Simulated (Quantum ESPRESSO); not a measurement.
# Tl (Thallium): phonons by level of theory, part 4 of 4

How much do the vibrations of Tl (Thallium) move from one level of theory to another?

Quantum ESPRESSO 7.5; DFT LDA, scalar-relativistic, plane waves, PseudoDojo norm-conserving pseudopotentials.

So far. Step 10 (Modes with the sum rule, PBE, PseudoDojo NC): With PBE and PseudoDojo NC the highest optical mode lies at 84 cm⁻¹, -14.7 % from the first level, in a cell 15.0 % larger. Step 15 (Zone-centre response, PBEsol, PseudoDojo NC): The acoustic modes at Γ come out as far as 1.0 cm⁻¹ from zero, where they should vanish, a small numerical error.

**16. Zone-centre analysis, PBEsol, PseudoDojo NC**

Level of this step: DFT PBEsol, scalar-relativistic, plane waves, PseudoDojo norm-conserving pseudopotentials (Quantum ESPRESSO).

Input file dynmat.in:

```
&INPUT
  fildyn = 'g.dyn'
  asr    = 'crystal'
  fileig = 'dynmat.eig'
/
```

On the command line:

```console
dynmat.x -in dynmat.in > dynmat.out
```

The program printed:

```text
[banner, memory and clock lines left out]
Program DYNMAT v.7.5

     Reading Dynamical Matrix from file g.dyn
     ...Force constants read
     ...epsilon and Z* not read (not found on file)
     Acoustic Sum Rule: || Z*(ASR) - Z*(orig)|| =    0.000000E+00
     Acoustic Sum Rule: ||dyn(ASR) - dyn(orig)||=    1.817610E-05
     A direction for q was not specified:TO-LO splitting will be absent

     Polarizability (A^3 units)
     multiply by 1.000000 for Clausius-Mossotti correction
         0.000000    0.000000    0.000000
         0.000000    0.000000    0.000000
         0.000000    0.000000    0.000000

     IR activities are in (D/A)^2/amu units

# mode   [cm-1]    [THz]      IR
    1      0.00    0.0000    0.0000
    2      0.00    0.0000    0.0000
    3      0.00    0.0000    0.0000
    4     33.68    1.0097    0.0000
    5     33.68    1.0097    0.0000
    6     93.38    2.7994    0.0000
```

It took 0.5 s on 1 thread of Arm Neoverse V1, shared host.

Unit eigenvectors of the mass-weighted matrix after the sum rule; no LO-TO term. Modes at Γ:

```csv
mode,frequency (cm⁻¹),symmetry
1,0.0,acoustic
2,0.0,acoustic
3,0.0,acoustic
4,33.7,E2g
5,33.7,E2g
6,93.4,B1g
```

With PBEsol and PseudoDojo NC the highest optical mode lies at 93 cm⁻¹, -4.7 % from the first level, in a cell 4.9 % larger.

**17. A frozen mode, PBEsol, PseudoDojo NC**

The atoms are moved along one mode, by 0.015 Å at most in any Cartesian component, and the restoring forces give its frequency without the response code: a check of the response kernel of this functional.

Input file frozen.in:

```
&CONTROL
  calculation = 'scf'
  prefix      = 'x'
  outdir      = './tmp'
  pseudo_dir  = './pseudo'
  tprnfor     = .true.
/
&SYSTEM
  ibrav       = 0
  nat         = 2
  ntyp        = 1
  ecutwfc     = 62.0
  occupations = 'smearing'
  smearing    = 'mv'
  degauss     = 0.02
/
&ELECTRONS
  conv_thr         = 1.0d-11
  mixing_beta      = 0.7
  electron_maxstep = 100
/
ATOMIC_SPECIES
 Tl    204.3800  Tl.upf
CELL_PARAMETERS angstrom
     3.506450629    0.000000000    0.000000000
    -1.753225314    3.036675322    0.000000000
     0.000000000    0.000000000    5.373691706
ATOMIC_POSITIONS crystal
 Tl     0.333333333   0.666666667   0.252791377
 Tl     0.666666667   0.333333333   0.747208623
K_POINTS automatic
 12 12 8 0 0 0
```

On the command line:

```console
OMP_NUM_THREADS=1 mpirun -n 4 pw.x -nk 4 -in frozen.in > frozen.out
```

The program printed:

```text
[banners, grids, parts of the stress and lines that vanish by symmetry left out]
[banner, memory and clock lines left out]
Program PWSCF v.7.5

[...]
kinetic-energy cutoff     =      62.0000  Ry
     charge density cutoff     =     248.0000  Ry
     scf convergence threshold =      1.0E-11
[...]
Exchange-correlation= PBESOL
                           (   1   4  10   8   0   0   0)
[...]
12 Sym. Ops., with inversion, found
[...]
number of k points=   131  Marzari-Vanderbilt smearing, width (Ry)=  0.0200
[...]
End of self-consistent calculation
[...]
the Fermi energy is    10.6001 ev
!    total energy              =    -242.75969869 Ry
[...]
convergence has been achieved in  10 iterations
[...]
atom    1 type  1   force =     0.00000000    0.00000000   -0.00382140
     atom    2 type  1   force =     0.00000000    0.00000000    0.00382140
     Total force =     0.005404     Total SCF correction =     0.000002

     XML data file, charge density, pseudopotentials, collected wavefunctions
```

Wall time 37 s (4 MPI ranks).

Read from the output:

- frequency from the forces: 93.4 cm⁻¹
- frequency from linear response: 93.4 cm⁻¹

The forces give 93.4 cm⁻¹ against 93.4 cm⁻¹ from linear response after the sum rule.

**18. A frozen mode, PBEsol, PseudoDojo NC**

The atoms are moved along one mode, by 0.015 Å at most in any Cartesian component, and the restoring forces give its frequency without the response code: a check of the response kernel of this functional.

Changes to frozen.in since step 17:

```diff
@@ -28,4 +28,4 @@
 ATOMIC_POSITIONS crystal
- Tl     0.333333333   0.666666667   0.252791377
- Tl     0.666666667   0.333333333   0.747208623
+ Tl     0.335803140   0.671606279   0.250000000
+ Tl     0.664196860   0.328393721   0.750000000
 K_POINTS automatic
```

The program printed:

```text
[banners, grids, parts of the stress and lines that vanish by symmetry left out]
[banner, memory and clock lines left out]
Program PWSCF v.7.5

[...]
kinetic-energy cutoff     =      62.0000  Ry
     charge density cutoff     =     248.0000  Ry
     scf convergence threshold =      1.0E-11
[...]
Exchange-correlation= PBESOL
                           (   1   4  10   8   0   0   0)
[...]
8 Sym. Ops., with inversion, found ( 4 have fractional translation)
[...]
number of k points=   215  Marzari-Vanderbilt smearing, width (Ry)=  0.0200
[...]
End of self-consistent calculation
[...]
the Fermi energy is    10.6011 ev
!    total energy              =    -242.75979257 Ry
[...]
convergence has been achieved in   9 iterations
[...]
atom    1 type  1   force =     0.00000000   -0.00051644    0.00000000
     atom    2 type  1   force =     0.00000000    0.00051644    0.00000000
     Total force =     0.000730     Total SCF correction =     0.000000

     XML data file, charge density, pseudopotentials, collected wavefunctions
```

Run time: 54 s. Hardware: 4 MPI ranks; 3.6 min of CPU time.

This step gave:

| Item | Value |
| --- | --- |
| frequency from the forces | 34.3 cm⁻¹ |
| frequency from linear response | 33.7 cm⁻¹ |

The forces give 34.3 cm⁻¹ against 33.7 cm⁻¹ from linear response after the sum rule.

**19. The ladder**

Crystal sum rule. Levels:

```csv
functional,potentials,ecutwfc (Ry),k mesh,volume (Å³/atom),pressure (GPa),gap (eV),optical mode 1 (cm⁻¹),optical mode 2 (cm⁻¹),optical mode 3 (cm⁻¹),mean ε∞,CPU time (s)
LDA,PseudoDojo norm-conserving,62,12x12x8,27.27,-0.03,0,34.92,34.92,98,–,1751
PBE,PseudoDojo norm-conserving,60,12x12x8,31.34,-0.01,0,30.48,30.48,83.56,–,1936
PBEsol,PseudoDojo norm-conserving,62,12x12x8,28.61,-0.01,0,33.68,33.68,93.38,–,1966
```

**20. Results**

| Property | Result |
| --- | --- |
| space group after relaxation | P6_3/mmc |
| volume per atom | 27.3 Å³ |
| highest optical zone-centre mode (no LO-TO term) | 98 cm⁻¹ |
| lowest optical zone-centre mode | 34.9 cm⁻¹ |
| imaginary optical modes at the zone centre, first level (no q mesh in this session) | none |
| highest listed optical mode, LDA with PseudoDojo NC | 98 cm⁻¹ |
| highest listed optical mode, PBE with PseudoDojo NC | 83.56 cm⁻¹ |
| highest listed optical mode, PBEsol with PseudoDojo NC | 93.38 cm⁻¹ |

What this shows: Counted from their means, the levels span 14.0 % in volume and 15.8 % in the highest listed mode. Levels with a larger cell give a softer mode. At the LDA level the optical modes of Tl (Thallium) at the zone centre run from 35 to 98 cm⁻¹. These are harmonic frequencies at zero temperature: anharmonic shifts and linewidths and thermal expansion are left out. Spin-orbit coupling is left out, which can matter for the heavy elements here. In a metal the frequencies hang on the k mesh and the smearing, most of all near Kohn anomalies.

[Host names and launcher messages were left out of these logs when they were recorded.]

[Logs are printed without paths, hosts, clocks, repeated set-up lines and the standing remarks that a program may print on its own settings, such as how far it seeks lower states.]

[Hosts, paths, dates, database ids (printed as entryN), source tags and the programs' standing remarks are cut or masked in the printed files.]
